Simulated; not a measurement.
# CdS (F-43m) as a reference phase

Wanted: CdS (F-43m) at rest, in the settings of the defect cells.

Program: an electronic-structure code. Level of theory: plane-wave PAW DFT, PBEsol; relaxation of a reference phase for chemical potentials; PAW set soft_1. Results are calculated unless marked as measured.

## 1. Starting point

It takes space group F-43m (No. 216, cubic). Conventional cell: a = 5.886 Å, b = 5.886 Å, c = 5.886 Å, α = 90.00°, β = 90.00°, γ = 90.00°. Nearest to Cd lie 4 S at 2.55 Å. Nearest to S lie 4 Cd at 2.55 Å. Farther neighbours and most contacts between anions are not listed.

## 2. Reference phase

Cell and atoms are relaxed together, until forces and stress fall under their thresholds.

Input file pbesol/input.yaml:

```yaml
crystal:
  lattice:
    - [0.0, 2.9429535, 2.9429535]
    - [2.9429535, 0.0, 2.9429535]
    - [2.9429535, 2.9429535, 0.0]
  atoms:
    - { symbol: Cd, position: [0.0, 0.0, 0.0] }
    - { symbol: S, position: [0.75, 0.75, 0.75] }
basis:
  ecutwfc: 420
  xc_grid: 2
hamiltonian:
  xc: pbesol
  pseudopotentials: { kind: paw, paw: { folder: soft_1 }, xc_functional: pbe }
kpoints:
  mp_grid: { grid: [8, 8, 8] }
scf:
  occupations: { method: fermi_dirac, width: 0.01 }
  max_iter: 150
output:
  forces: true
  stress: true
relax:
  f_tol: 0.01
  max_steps: 60
  cell: {}
checkpoint:
  write: "../pbesol.run"
  compress: false
  write_wavefunctions: false
  write_every: 100000
```

On the command line:

```sh
> dft run input.yaml --threads 4 --pin off --max-ram 15073MiB --backend cpu --events-out ev --progress --plain --runs-dir out
```

Numbers of over 12 decimals in the logs are rounded to 6 here.

Output:

```text
[... repeated set-up lines and file paths are left out, and long positions are rounded to six places ...]
Engine: dft, aarch64-unknown-linux-gnu
Pseudopotentials: kind: paw
Pseudopotential: Cd, paw, valence charge 20, recommended cutoff 420 eV (normal), soft_1/Cd.paw
Pseudopotential: S, paw, valence charge 6, recommended cutoff 420 eV (normal), soft_1/S.paw
Functional definition: PBEsol
  exchange = pbesol_x
  correlation = pbesol_c
Crystal: 2 atoms, lattice volume = 50.978 Å³
Basis set: ecut = 420 eV, 965 PW (Γ), exchange–correlation on 60×60×60 points (8 copies of the dense FFT grid, shifted against one another)
Bands: 17, of which v1, the nominal top of the filled ones, is band 13 counted from 1 (12 counted from 0)
Symmetry: 24 space group operations
Space group: F-43m (ITA 216), of the structure as read, at distance tolerance 3.7e-5 Å
k-points: 29 of 512 (time reversal used)
Non-local potential: Cd, projectors of the file, l = 0: 3, l = 1: 2, l = 2: 2, l = 3: 1
Non-local potential: S, projectors of the file, l = 0: 2, l = 1: 2, l = 2: 1
PAW form: soft (Blöchl's): semilocal exchange-correlation on the pseudo side does not see the compensation charge
PAW frozen core: Cd, regenerated for the run's functional, and the local potential with it (the file was generated under x = pbe(κ = 0.804, μ = 0.219515), c = pbe(β = 0.066725))
PAW frozen core: S, regenerated for the run's functional, and the local potential with it (the file was generated under x = pbe(κ = 0.804, μ = 0.219515), c = pbe(β = 0.066725))
PAW one-centre angular grid: Cd, 590 points (default); XC on 64 Gauss nodes
PAW one-centre angular grid: S, 110 points (default); XC on 64 Gauss nodes
Initial density: superposition of atomic densities (chi_scale 0.1, normalization cell, long waves kept (reshape's long-wave potential 0.00 eV rms))
Initial wavefunctions: pseudopotential atomic-orbital guess
Functional: x = pbesol(κ = 0.804, μ = 0.123457), c = pbesol(β = 0.046)
SCF iter   1: F=—  HF=-9070.335010 eV  |F-HF|=—  |Δ(HF+E_count)|=         —  Δρ=2.52e-2  dr2=2.47e-1  ethr=3.10e-3  ⟨swp⟩=5.5  Hψ=2720  notcnv=0
preconditioner: auto → none  [insulator: Δε(μ)=1.128 eV  Ē_g=12.351 eV  σ=0.010 eV  W_gap=1.00  n_scr=14 (ndim 8)  ℏωp=22.1 eV  f_vac=0.083  D(μ)=0.00/eV (n_scr^D=0)  ε∞_Penn≈4.2]
SCF iter   2: F=—  HF=-9070.281586 eV  |F-HF|=—  |Δ(HF+E_count)|=   5.34e-2  Δρ=1.10e-2  dr2=3.13e-2  ethr=9.48e-4  ⟨swp⟩=2.1  Hψ=1075  notcnv=0
SCF iter   3: F=—  HF=-9070.280032 eV  |F-HF|=—  |Δ(HF+E_count)|=   1.55e-3  Δρ=4.17e-3  dr2=4.67e-3  ethr=1.20e-4  ⟨swp⟩=3.0  Hψ=947  notcnv=0
SCF iter   4: F=—  HF=-9070.280102 eV  |F-HF|=—  |Δ(HF+E_count)|=   7.01e-5  Δρ=8.01e-4  dr2=4.23e-4  ethr=1.80e-5  ⟨swp⟩=2.0  Hψ=841  notcnv=0
SCF iter   5: F=—  HF=-9070.279957 eV  |F-HF|=—  |Δ(HF+E_count)|=   1.45e-4  Δρ=2.16e-4  dr2=8.39e-6  ethr=1.63e-6  ⟨swp⟩=2.0  Hψ=844  notcnv=0
SCF iter   6: F=—  HF=-9070.279983 eV  |F-HF|=—  |Δ(HF+E_count)|=   2.63e-5  Δρ=2.90e-5  dr2=2.91e-7  ethr=3.23e-8  ⟨swp⟩=2.0  Hψ=754  notcnv=0
SCF iter   7: F=-9070.279983 eV  HF=-9070.279983 eV  |F-HF|=5.09e-11  |Δ(HF+E_count)|=   3.47e-8  Δρ=5.86e-6  dr2=1.15e-8  ethr=3.85e-10  ⟨swp⟩=4.8  Hψ=1667  notcnv=0
SCF 1 converged in 7 iterations: F = -9070.279983 eV  dr2 = 1.15e-8
  greatest PAW one-centre occupation: 1.000 electrons in one spin orbital (limit 2), on the Cd atom at site 0 (counted from 0), in its partial waves of l = 0
relax step   1: F+E_penalty+E_count = -9070.27998326 eV  Δ(F+E_penalty+E_count) = +0.000e0 eV  max|allowed force component| = 1.665e-16 eV/Å  Δτ_max = 0.0000 Å  P = -1.790 GPa  Ω = 50.978 Å³  (7 SCF iters, dr2 threshold 1.00e-7 eV, accepted)
[... the SCF cycles and remarks between the steps are left out from here to the last step ...]
relax step   2: F+E_penalty+E_count = -9070.28922645 eV  Δ(F+E_penalty+E_count) = -9.243e-3 eV  max|allowed force component| = 7.864e-17 eV/Å  Δτ_max = 0.0000 Å  P = +0.015 GPa  Ω = 49.395 Å³  energy of the carried Pulay correction = +2.084e-4 eV  (5 SCF iters, dr2 threshold 2.00e-7 eV, accepted)
Initial wavefunctions: pseudopotential atomic-orbital guess (no wavefunctions were taken with the density)
iter 1 solved again at ethr=2.25e-7 eV; its pass at ethr=3.10e-3 eV (dr2=5.86e-5 eV) is discarded
SCF iter   1: F=—  HF=-9070.289000 eV  |F-HF|=—  |Δ(HF+E_count)|=         —  Δρ=4.34e-5  dr2=2.04e-7  ethr=2.25e-7  ⟨swp⟩=4.0  Hψ=4168  notcnv=0
SCF iter   2: F=—  HF=-9070.289014 eV  |F-HF|=—  |Δ(HF+E_count)|=   1.45e-5  Δρ=2.03e-5  dr2=9.54e-8  ethr=7.84e-10  ⟨swp⟩=2.2  Hψ=876  notcnv=0
SCF iter   3: F=—  HF=-9070.289014 eV  |F-HF|=—  |Δ(HF+E_count)|=   2.97e-8  Δρ=9.19e-6  dr2=1.33e-8  ethr=3.67e-10  ⟨swp⟩=2.0  Hψ=725  notcnv=0
SCF iter   4: F=—  HF=-9070.289014 eV  |F-HF|=—  |Δ(HF+E_count)|=   8.07e-9  Δρ=1.06e-6  dr2=5.85e-10  ethr=5.10e-11  ⟨swp⟩=2.0  Hψ=841  notcnv=0
SCF iter   5: F=—  HF=-9070.289014 eV  |F-HF|=—  |Δ(HF+E_count)|=  2.24e-10  Δρ=4.26e-7  dr2=5.88e-11  ethr=2.25e-12  ⟨swp⟩=2.0  Hψ=754  notcnv=0
SCF iter   6: F=-9070.289014 eV  HF=-9070.289014 eV  |F-HF|=7.28e-12  |Δ(HF+E_count)|=  7.09e-11  Δρ=1.17e-7  dr2=4.32e-12  ethr=1.00e-12  ⟨swp⟩=6.0  Hψ=2209  notcnv=0
SCF 3 converged in 6 iterations: F = -9070.289014 eV  dr2 = 4.32e-12
relax step   3: F+E_penalty+E_count = -9070.28901437 eV  Δ(F+E_penalty+E_count) = +2.121e-4 eV  max|allowed force component| = 7.112e-17 eV/Å  Δτ_max = 0.0000 Å  P = +0.015 GPa  Ω = 49.395 Å³  stress off target by 1.47e-2 GPa  SCF on the basis re-selected at this cell (its energy is not comparable with the rows above)  (6 SCF iters)
basis re-selected at this cell: Δ(F+E_penalty+E_count) = +2.121e-4 eV, ΔP = -0.000 GPa vs the last step (what re-selecting the basis moved, of the pressure what is left beyond the Pulay correction that the steps carried, after the strain that the cell walked [...]
SCF converged after 6 iterations
Free energy (F): -9070.289014 eV
Harris-Foulkes:  -9070.289014 eV  (|F-HF|=7.28e-12)
Internal energy: -9070.289014 eV  (E = F + TS)
E sigma→0 (E₀):  -9070.289014 eV
Fermi energy:    7.377101 eV
--- Per-component energies (eV) ---
  E_band       = -507.701416
  E_kinetic    = 545.830196
  E_local      = -4032.934497  (includes V_loc(G=0)·N_el)
  E_nonlocal   = 157.708968
  E_hartree    = 1832.761487
  E_xc         = -243.428492
  E_vxc        = -278.152661  (∫ρ·V_xc dr)
  E_paw        = -4621.630795  (= ΣΔE_a)
  E_vpaw       = -565.676751  (= ΣTr[D̂ρ^β])
  E_aug_tail   = 0.000326  (compensation charges beyond the density's cutoff)
  E_ewald      = -2709.000119
  E_core_change = 0.403910  (= ΣΔE_core)
  E_smearing   = -0.000000  (= −TS)
  E_closure    = 0.000000  (closes the sum)
  Σ components = -9070.289014   (vs F -9070.289014, Δ=0.00e0)
--- Forces (eV/Å), atoms counted from 1 ---
  atom   1  Cd    -0.00000000     0.00000000     0.00000000
  atom   2  S      0.00000000    -0.00000000    -0.00000000
  max |Σ_I F_I| component: 1.08e-16 eV/Å
--- Stress (GPa, compression-positive) ---
        0.014685      -0.000000       0.000000
       -0.000000       0.014685      -0.000000
        0.000000       0.000000       0.014685
  P = ⅓ Tr σ = 0.0147 GPa (0.147 kbar)
--- Relaxed structure (2 steps of the walk, 2 accepted, 1 SCFs on fresh bases) ---
  F+E_penalty+E_count = -9070.28901437 eV   max|allowed force component| = 7.112e-17 eV/Å   (the final SCF, on the basis selected at the relaxed cell)
  cell:  # Å, volume = 49.3948 Å³
    - [0, 2.912173, 2.912173]
    - [2.912173, 0, 2.912173]
    - [2.912173, 2.912173, 0]
  atoms:
    - { symbol: Cd, position: [0, 0, 0] }
    - { symbol: S, position: [0.75, 0.75, 0.75] }
```

The job ended after 2 s (4 threads of Arm Neoverse V1, shared host; peak memory 0.34 GiB; 6.7 s of CPU time).

Step by step:

```csv
step,energy less that of the first step (eV),largest force component (eV/Å),pressure (GPa),volume (Å³)
1,0.0000,0.0000,-1.79,50.98
2,-0.0092,0.0000,0.01,49.39
3*,-0.0090,0.0000,0.01,49.39
```

Relaxation steps marked * repeat the geometry before them on a plane-wave basis chosen anew for their cell, so energy and pressure can jump there.

Forces are held to the 24 operations that the run works with; a distortion that breaks them can't arise in this run.

| conventional cell, symmetrised | before | after | change |
| --- | --- | --- | --- |
| a (Å) | 5.886 | 5.824 | -1.0 % |
| b (Å) | 5.886 | 5.824 | -1.0 % |
| c (Å) | 5.886 | 5.824 | -1.0 % |
| volume (Å³/atom) | 25.49 | 24.70 | -3.1 % |

The relaxed structure:

```xyz
2
Lattice="0.0000 2.9122 2.9122 2.9122 0.0000 2.9122 2.9122 2.9122 0.0000" Properties=species:S:1:pos:R:3 pbc="T T T"
Cd    0.0000    0.0000    0.0000
S     4.3683    4.3683    4.3683
```

This step gave:

```
energy per atom on the program's zero : -4535.1445 eV
```

The relaxation ends with a pressure of 0.01 GPa.

## 3. Outcome

```json
{
  "formation energy from Cd (hcp) and S (Pnnm)": "-0.639 eV/atom",
  "volume per atom, start and end": "25.49 and 24.70 Å³",
  "cell vectors at the end, lengths": "4.118, 4.118, 4.118 Å"
}
```

**Reading.** The cell shrank by 3.1 % in volume. The energy per atom is on the program's own zero and has a meaning only in differences between runs alike.

[Logs are printed without paths, hosts, clocks, repeated set-up lines and the standing remarks that a program may print on its own settings, such as how far it seeks lower states.]

[Elemental Th, Pa, Ac and Ra were run at their measured lattice, without relaxation.]

[Hosts, paths, dates, database ids (printed as entryN), source tags and the programs' standing remarks are cut or masked in the printed files.]
